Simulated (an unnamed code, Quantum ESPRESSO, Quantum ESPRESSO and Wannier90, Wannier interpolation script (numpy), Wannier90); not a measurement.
# MoP: intrinsic spin Hall effect

Aim: the intrinsic spin Hall conductivity of MoP and its change with filling.

Calculated with Quantum ESPRESSO and Wannier90; PBEsol, plane waves, spinors with spin–orbit coupling; Wannier interpolation.

### 1. The structure

It takes space group P-6m2 (No. 187, hexagonal). Conventional cell: a = 3.223 Å, b = 3.223 Å, c = 3.191 Å, α = 90.00°, β = 90.00°, γ = 120.00°. Nearest to Mo lie 6 P at 2.45 Å. Nearest to P lie 6 Mo at 2.45 Å. Farther neighbours are not listed.

The cell is taken from the Crystallography Open Database. 

### 2. SCF on spinors

Without spin–orbit coupling the spin Hall conductivity of a non-magnetic crystal vanishes, so the run uses two-component states. It also sets the energy scale for the windows of the Wannier step.

Contents of scf.in:

```
&control
  calculation = 'scf', prefix = 'w', outdir = './tmp', pseudo_dir = './pseudo'
/
&system
  ibrav = 0, nat = 2, ntyp = 2
  ecutwfc = 68
  occupations = 'smearing', smearing = 'gauss', degauss = 0.009996
  nbnd = 37
  noncolin = .true., lspinorb = .true.
/
&electrons
  conv_thr = 1e-09, mixing_beta = 0.4, mixing_mode = 'plain', electron_maxstep = 100
/
CELL_PARAMETERS angstrom
 3.22300000 0.00000000 0.00000000
 -1.61150000 2.79119988 0.00000000
 0.00000000 0.00000000 3.19100000
ATOMIC_SPECIES
 Mo 1.0 Mo.upf
 P 1.0 P.upf
ATOMIC_POSITIONS crystal
 Mo 0.00000000 0.00000000 0.00000000
 P 0.33333333 0.66666667 0.50000000
K_POINTS automatic
 6 6 5 0 0 0
```

Started as:

```console
$ OMP_NUM_THREADS=1 mpirun -n 2 pw.x -nk 2 -in scf.in > scf.out
```

Output:

```text
[excerpt: banner, timings and solver notes left out]
Program PWSCF v.7.5 starts
     bravais-lattice index     =            0
     lattice parameter (alat)  =       6.0906  a.u.
     unit-cell volume          =     193.7201 (a.u.)^3
     number of atoms/cell      =            2
     number of atomic types    =            2
     number of electrons       =        19.00
     number of Kohn-Sham states=           37
     kinetic-energy cutoff     =      68.0000  Ry
     charge density cutoff     =     272.0000  Ry
     scf convergence threshold =      1.0E-09
     mixing beta               =       0.4000
     number of iterations used =            8  plain     mixing
     Exchange-correlation= PBESOL
                           (   1   4  10   8   0   0   0)
     Non magnetic calculation with spin-orbit
     celldm(1)=   6.090587  celldm(2)=   0.000000  celldm(3)=   0.000000
     celldm(4)=   0.000000  celldm(5)=   0.000000  celldm(6)=   0.000000
     crystal axes: (cart. coord. in units of alat)
               a(1) = (   1.000000   0.000000   0.000000 )
               a(2) = (  -0.500000   0.866025   0.000000 )
               a(3) = (   0.000000   0.000000   0.990071 )
     reciprocal axes: (cart. coord. in units 2 pi/alat)
               b(1) = (  1.000000  0.577350 -0.000000 )
               b(2) = (  0.000000  1.154701  0.000000 )
               b(3) = (  0.000000 -0.000000  1.010028 )
     PseudoPot. # 1 for Mo read from file:
     ./pseudo/Mo.upf
     Pseudo is Norm-conserving + core correction, Zval = 14.0
     Generated using ONCVPSP code by D. R. Hamann
     PseudoPot. # 2 for P  read from file:
     ./pseudo/P.upf
     Pseudo is Norm-conserving + core correction, Zval =  5.0
     Generated using ONCVPSP code by D. R. Hamann
     atomic species   valence    mass     pseudopotential
     Mo               14.00     1.00000     Mo( 1.00)
     P                 5.00     1.00000     P ( 1.00)
     12 Sym. Ops. (no inversion) found
   Cartesian axes
     site n.     atom                  positions (alat units)
         1        Mo     tau(   1) = (   0.0000000   0.0000000   0.0000000  )
         2        P      tau(   2) = (  -0.0000000   0.5773503   0.4950357  )
     number of k points=    21  Gaussian smearing, width (Ry)=  0.0100
                       cart. coord. in units 2pi/alat
        k(    1) = (   0.0000000   0.0000000   0.0000000), wk =   0.0055556
        k(    2) = (   0.0000000   0.0000000   0.2020056), wk =   0.0111111
[... cut ...]
     6.2669   6.2832  10.9944  11.0263  11.6717  11.7171  13.4490  13.4924
    15.5854  15.6429  18.9320  18.9862  19.0818  19.1765  20.4869  20.5726
    22.2882  22.3651  23.2872  23.3456  24.9334  25.0562  26.1232  26.1730
    30.1806  30.2023  32.1192  32.1697  34.4599
          k = 0.3333 0.5774 0.0000 (  1842 PWs)   bands (ev):
   -43.7642 -43.7642 -19.6987 -19.6779 -17.2654 -17.2218 -17.1874 -17.1732
     6.4107   6.5112  10.7021  10.7199  11.9671  12.0683  13.5230  13.5645
    15.7251  15.8000  17.1443  17.2961  17.9463  17.9586  18.0084  18.1596
    24.1088  24.1869  26.0697  26.1129  28.0737  28.1209  28.4641  28.4937
    29.7261  29.7427  30.5811  30.6653  32.3834
          k = 0.3333 0.5774 0.2020 (  1833 PWs)   bands (ev):
   -43.7575 -43.7575 -19.7156 -19.6970 -17.2485 -17.2480 -17.2348 -17.2079
     6.4433   6.5160  11.3258  11.3847  11.6089  11.6312  12.6204  12.6607
    15.6135  15.6223  18.2318  18.2380  18.7736  18.8025  19.1796  19.2882
    22.8676  22.9355  25.3558  25.3560  26.8092  26.9635  27.7944  27.8089
    28.7566  28.8298  29.6513  29.6654  35.2308
          k = 0.3333 0.5774 0.4040 (  1848 PWs)   bands (ev):
   -43.7467 -43.7467 -19.7465 -19.7313 -17.3415 -17.3290 -17.2200 -17.1857
     6.4834   6.5026  10.5121  10.5229  11.6679  11.7497  13.5765  13.5966
    15.8620  15.9044  18.7385  18.7456  20.4370  20.4598  21.2150  21.2784
    21.6720  21.7141  22.1023  22.1062  23.7907  23.9179  28.2112  28.2370
    28.5835  28.6029  31.1561  31.1610  36.4765
     the Fermi energy is    17.3139 ev
!    total energy              =    -154.49553019 Ry
     estimated scf accuracy    <          1.6E-10 Ry
     smearing contrib. (-TS)   =      -0.00077430 Ry
     internal energy E=F+TS    =    -154.49475590 Ry
     The total energy is F=E-TS. E is the sum of the following terms:
     one-electron contribution =     -28.10444369 Ry
     hartree contribution      =      24.82028926 Ry
     xc contribution           =     -24.79294995 Ry
     ewald contribution        =    -126.41765152 Ry
     convergence has been achieved in   9 iterations
     XML data file, charge density, pseudopotentials, collected wavefunctions
     Called by init_run:
     Called by electrons:
     Called by c_bands:
     Called by *egterg:
     Called by h_psi:
                                        0.00s GPU  (     392 calls)
     General routines
     Parallel routines
=------------------------------------------------------------------------------=
   JOB DONE.
=------------------------------------------------------------------------------=
=------------------------------------------------------------------------------=
   JOB DONE.
=------------------------------------------------------------------------------=
```

The job ended after 25 s (2 MPI ranks of Arm Neoverse N1, shared host; 50 s of CPU time).

This step gave:

```
Fermi energy : 17.31 eV
```

The run, held to time reversal, converged; its Fermi energy lies at 17.31 eV on this program's zero.

### 3. States along a path

A path that lies mostly off the mesh serves as the test of the interpolation.

Contents of bands.in:

```
&control
  calculation = 'bands', prefix = 'w', outdir = './tmp', pseudo_dir = './pseudo', verbosity = 'low'
/
&system
  ibrav = 0, nat = 2, ntyp = 2
  ecutwfc = 68
  occupations = 'smearing', smearing = 'gauss', degauss = 0.009996
  nbnd = 37
  noncolin = .true., lspinorb = .true.
/
&electrons
  conv_thr = 1e-09, mixing_beta = 0.4, mixing_mode = 'plain', electron_maxstep = 100, diago_full_acc = .true.
/
CELL_PARAMETERS angstrom
 3.22300000 0.00000000 0.00000000
 -1.61150000 2.79119988 0.00000000
 0.00000000 0.00000000 3.19100000
ATOMIC_SPECIES
 Mo 1.0 Mo.upf
 P 1.0 P.upf
ATOMIC_POSITIONS crystal
 Mo 0.00000000 0.00000000 0.00000000
 P 0.33333333 0.66666667 0.50000000
K_POINTS crystal_b
6
 0.00000000 0.00000000 0.00000000 10
 0.50000000 0.00000000 0.00000000 10
 0.33333333 0.33333333 0.00000000 10
 0.00000000 0.00000000 0.00000000 10
 0.00000000 0.00000000 0.50000000 10
 0.50000000 0.00000000 0.50000000 10
```

Started as:

```console
$ OMP_NUM_THREADS=1 mpirun -n 2 pw.x -nk 2 -in bands.in > bands.out
```

Output:

```text
[excerpt: banner, timings and solver notes left out]
[banner, memory and clock lines left out]
     bravais-lattice index     =            0
     lattice parameter (alat)  =       6.0906  a.u.
     unit-cell volume          =     193.7201 (a.u.)^3
     number of atoms/cell      =            2
     number of atomic types    =            2
     number of electrons       =        19.00
     number of Kohn-Sham states=           37
     kinetic-energy cutoff     =      68.0000  Ry
     charge density cutoff     =     272.0000  Ry
     Exchange-correlation= PBESOL
[...]
31.9969  31.9969  33.2160  33.2160  33.3997
          k = 0.5000 0.2887 0.5050 (  1852 PWs)   bands (ev):
   -43.7489 -43.7489 -19.7376 -19.7376 -17.3785 -17.3785 -17.1355 -17.1355
     6.2190   6.2190  11.1403  11.1403  12.0010  12.0010  12.8630  12.8630
    16.2185  16.2185  18.7231  18.7231  19.1145  19.1145  20.8499  20.8499
    22.3242  22.3242  23.4679  23.4679  23.9992  23.9992  25.5779  25.5779
    32.0907  32.0907  33.3602  33.3602  34.0028
     XML data file, pseudopotentials, collected wavefunctions
                                        0.00s GPU  (    1448 calls)
                                        0.00s GPU  (    1448 calls)
```

Wall time 63 s (2 MPI ranks).

### 4. States on the Wannier mesh

This interface needs every point of a uniform mesh, without symmetry, and many empty states for the outer window.

Contents of nscf.in:

```
&control
  calculation = 'nscf', prefix = 'w', outdir = './tmp', pseudo_dir = './pseudo', verbosity = 'low'
/
&system
  ibrav = 0, nat = 2, ntyp = 2
  ecutwfc = 68
  occupations = 'smearing', smearing = 'gauss', degauss = 0.009996
  nbnd = 62
  noncolin = .true., lspinorb = .true.
  nosym = .true., noinv = .true.
/
&electrons
  conv_thr = 1e-09, mixing_beta = 0.4, mixing_mode = 'plain', electron_maxstep = 100, diago_full_acc = .true.
/
CELL_PARAMETERS angstrom
 3.22300000 0.00000000 0.00000000
 -1.61150000 2.79119988 0.00000000
 0.00000000 0.00000000 3.19100000
ATOMIC_SPECIES
 Mo 1.0 Mo.upf
 P 1.0 P.upf
ATOMIC_POSITIONS crystal
 Mo 0.00000000 0.00000000 0.00000000
 P 0.33333333 0.66666667 0.50000000
K_POINTS crystal
100
 0.0000000000 0.0000000000 0.0000000000 0.01000000
 0.0000000000 0.0000000000 0.2500000000 0.01000000
 0.0000000000 0.0000000000 0.5000000000 0.01000000
 ... (the rest of the uniform mesh)
```

Started as:

```console
$ OMP_NUM_THREADS=1 mpirun -n 2 pw.x -nk 2 -in nscf.in > nscf.out
```

Output:

```text
[excerpt: banner, timings and solver notes left out]
[banner, memory and clock lines left out]
     bravais-lattice index     =            0
     lattice parameter (alat)  =       6.0906  a.u.
     unit-cell volume          =     193.7201 (a.u.)^3
     number of atoms/cell      =            2
     number of atomic types    =            2
     number of electrons       =        19.00
     number of Kohn-Sham states=           62
     kinetic-energy cutoff     =      68.0000  Ry
     charge density cutoff     =     272.0000  Ry
[...]
Dense  grid:    14659 G-vectors     FFT dimensions: (  32,  32,  32)
     The potential is recalculated from file :
     ./tmp/w.save/charge-density
     Starting wfcs are   28 randomized atomic wfcs +   34 random wfcs
     Band Structure Calculation
     End of band structure calculation
     Number of k-points >= 100: set verbosity='high' to print the bands.
     the Fermi energy is    17.3574 ev
     (compare with:    17.3139 eV, computed in scf)
     XML data file, pseudopotentials, collected wavefunctions
                                        0.00s GPU  (    2258 calls)
                                        0.00s GPU  (    2258 calls)
```

It took 3.5 min on 2 MPI ranks; 7 min of CPU time.

### 5. Overlaps, projections and spin matrices

Overlaps between neighbouring points give spreads and the position operator; the spin matrices serve the spin current.

Contents of pw2wan.in:

```
&inputpp
  outdir = './tmp', prefix = 'w', seedname = 'w'
  write_mmn = .true., write_amn = .true., write_spn = .true., spn_formatted = .true.
/
```

Started as:

```console
$ OMP_NUM_THREADS=1 mpirun -n 2 pw2wannier90.x -in pw2wan.in > pw2wannier90.out
```

Output:

```text
[excerpt: banner, timings and solver notes left out]
[banner, memory and clock lines left out]
     Reading nscf_save data
     ./tmp/w.save/
     IMPORTANT: XC functional enforced from input :
     Exchange-correlation= PBESOL
                           (   1   4  10   8   0   0   0)
     Any further DFT definition will be discarded
     Please, verify this is what you really want
     Reading collected, re-writing distributed wavefunctions
      Spin CASE ( non-collinear )
  Wannier mode is: standalone
  -----------------
  *** Reading nnkp
  -----------------
[...]
0.000000    0.000000    0.000000  1  1  1    1.000000
[... cut ...]
  *** Compute  A projections
  Number of local k points =      100
  AMN calculated
  ---------------
  *** Compute  M
  ---------------
  Number of local k points =      100
  MMN calculated
  ------------------
  *** Compute  Spin
  ------------------
  Number of local k points =      100
  SPIN calculated
  *** Orbital terms are not computed
  *** SHC terms are not computed
  ----------------
  *** Write bands
  ----------------
  *** Plot info is not printed
  *** Parity info is not printed
  ------------
  *** Stop pp
  ------------
     Internal routines:
     Internal routines:
```

Wall time 55 s (2 MPI ranks).

### 6. Wannier90

The subspace is chosen for smoothness across the zone with the frozen states kept; with no localisation steps the functions are the projections of the trial orbitals on that subspace.

Contents of w.win:

```
num_wann = 26
num_bands = 54
exclude_bands = 1-8
dis_win_max = 49.8
dis_froz_max = 20.31
dis_num_iter = 100
dis_conv_tol = 1e-7
dis_mix_ratio = 0.8
num_iter = 0
conv_tol = 1e-6
conv_window = 4
num_print_cycles = 50
guiding_centres = true
spinors = true
spn_formatted = true
write_u_matrices = true
begin projections
f=0.000000,0.000000,0.000000:s;p;d
f=0.333333,0.666667,0.500000:s;p
end projections
begin unit_cell_cart
ang
 3.22300000 0.00000000 0.00000000
 -1.61150000 2.79119988 0.00000000
 0.00000000 0.00000000 3.19100000
end unit_cell_cart
begin atoms_frac
Mo 0.00000000 0.00000000 0.00000000
P 0.33333333 0.66666667 0.50000000
end atoms_frac
mp_grid = 5 5 4
begin kpoints
 0.0000000000 0.0000000000 0.0000000000
 0.0000000000 0.0000000000 0.2500000000
 0.0000000000 0.0000000000 0.5000000000
 ... (the rest of the uniform mesh)
end kpoints
```

Started as:

```console
$ OMP_NUM_THREADS=1 mpirun -n 2 wannier90.x w > wannier90.out
```

Output:

```text
[excerpt: banners, tables of k-points and intermediate centres left out]
                                    SYSTEM
                                    ------
                              Lattice Vectors (Ang)
                    a_1     3.223000   0.000000   0.000000
                    a_2    -1.611500   2.791200   0.000000
                    a_3     0.000000   0.000000   3.191000
                   Unit Cell Volume:      28.70635  (Ang^3)
                        Reciprocal-Space Vectors (Ang^-1)
                    b_1     1.949483   1.125535  -0.000000
                    b_2     0.000000   2.251070   0.000000
                    b_3     0.000000  -0.000000   1.969033
 *----------------------------------------------------------------------------*
 |   Site       Fractional Coordinate          Cartesian Coordinate (Ang)     |
 +----------------------------------------------------------------------------+
 | mo   1   0.00000   0.00000   0.00000   |    0.00000   0.00000   0.00000    |
 | p    1   0.33333   0.66667   0.50000   |   -0.00000   1.86080   1.59550    |
 *----------------------------------------------------------------------------*
                                ------------
                                K-POINT GRID
[... cut ...]
  WF centre and spread    8  (  0.000001, -0.071657, -0.000000 )     2.64560251
  WF centre and spread    9  ( -0.000000,  0.000000, -0.000000 )     1.18019164
  WF centre and spread   10  ( -0.000000,  0.000000, -0.000000 )     1.18019164
  WF centre and spread   11  ( -0.000001,  0.008104,  0.000000 )     1.25298797
  WF centre and spread   12  ( -0.000001,  0.008104, -0.000000 )     1.25298797
  WF centre and spread   13  ( -0.000000, -0.008246,  0.000000 )     1.25299929
  WF centre and spread   14  ( -0.000000, -0.008246,  0.000000 )     1.25299929
  WF centre and spread   15  (  0.000000,  0.009753, -0.000000 )     1.21375710
  WF centre and spread   16  (  0.000000,  0.009753, -0.000000 )     1.21375710
  WF centre and spread   17  ( -0.000001, -0.009867, -0.000000 )     1.21375944
  WF centre and spread   18  ( -0.000001, -0.009867, -0.000000 )     1.21375944
  WF centre and spread   19  ( -0.000015,  1.860808,  1.595500 )     1.00493451
  WF centre and spread   20  ( -0.000015,  1.860808,  1.595500 )     1.00493451
  WF centre and spread   21  ( -0.000008,  1.860805,  1.595500 )     1.09689597
  WF centre and spread   22  ( -0.000008,  1.860805,  1.595500 )     1.09689598
  WF centre and spread   23  (  0.000007,  1.666130,  1.595500 )     1.16672104
  WF centre and spread   24  (  0.000007,  1.666130,  1.595500 )     1.16672104
  WF centre and spread   25  ( -0.000005,  2.059663,  1.595500 )     1.16676878
  WF centre and spread   26  ( -0.000005,  2.059663,  1.595500 )     1.16676878
  Sum of centres and spreads ( -0.000038, 14.884489, 12.764000 )    42.35423449
         Spreads (Ang^2)       Omega I      =    23.889709622
        ================       Omega D      =     0.056462736
                               Omega OD     =    18.408062092
    Final Spread (Ang^2)       Omega Total  =    42.354234451
 Writing checkpoint file w.chk... done
 *---------------------------------------------------------------------------*
 |                               PLOTTING                                    |
 *---------------------------------------------------------------------------*
 *===========================================================================*
 *===========================================================================*
 All done: wannier90 exiting
```

Wannier90's subspace iteration was stopped at its cap, which is common practice; the check of the interpolation is the first test of the model.

Read from the output:

| Quantity | Value |
| --- | --- |
| gauge-invariant spread | 23.89 Å² |
| diagonal spread | 0.05646 Å² |
| off-diagonal spread | 18.41 Å² |
| total spread | 42.35 Å² |

[end of part 1 of 3]

[Logs and program files are shortened in this print: banners, set-up blocks, solver, clock and traceback lines can be left out without a mark of their own.]

[Logs are printed without paths, hosts, clocks, repeated set-up lines and the standing remarks that a program may print on its own settings, such as how far it seeks lower states.]

[Hosts, paths, dates, database ids (printed as entryN), source tags and the programs' standing remarks are cut or masked in the printed files.]

[Where a cell is said to come from a database of computed structures, the database is the Materials Project.]

[Lattice constants of own cells that a recipe calls measured were typed without a cited source.]
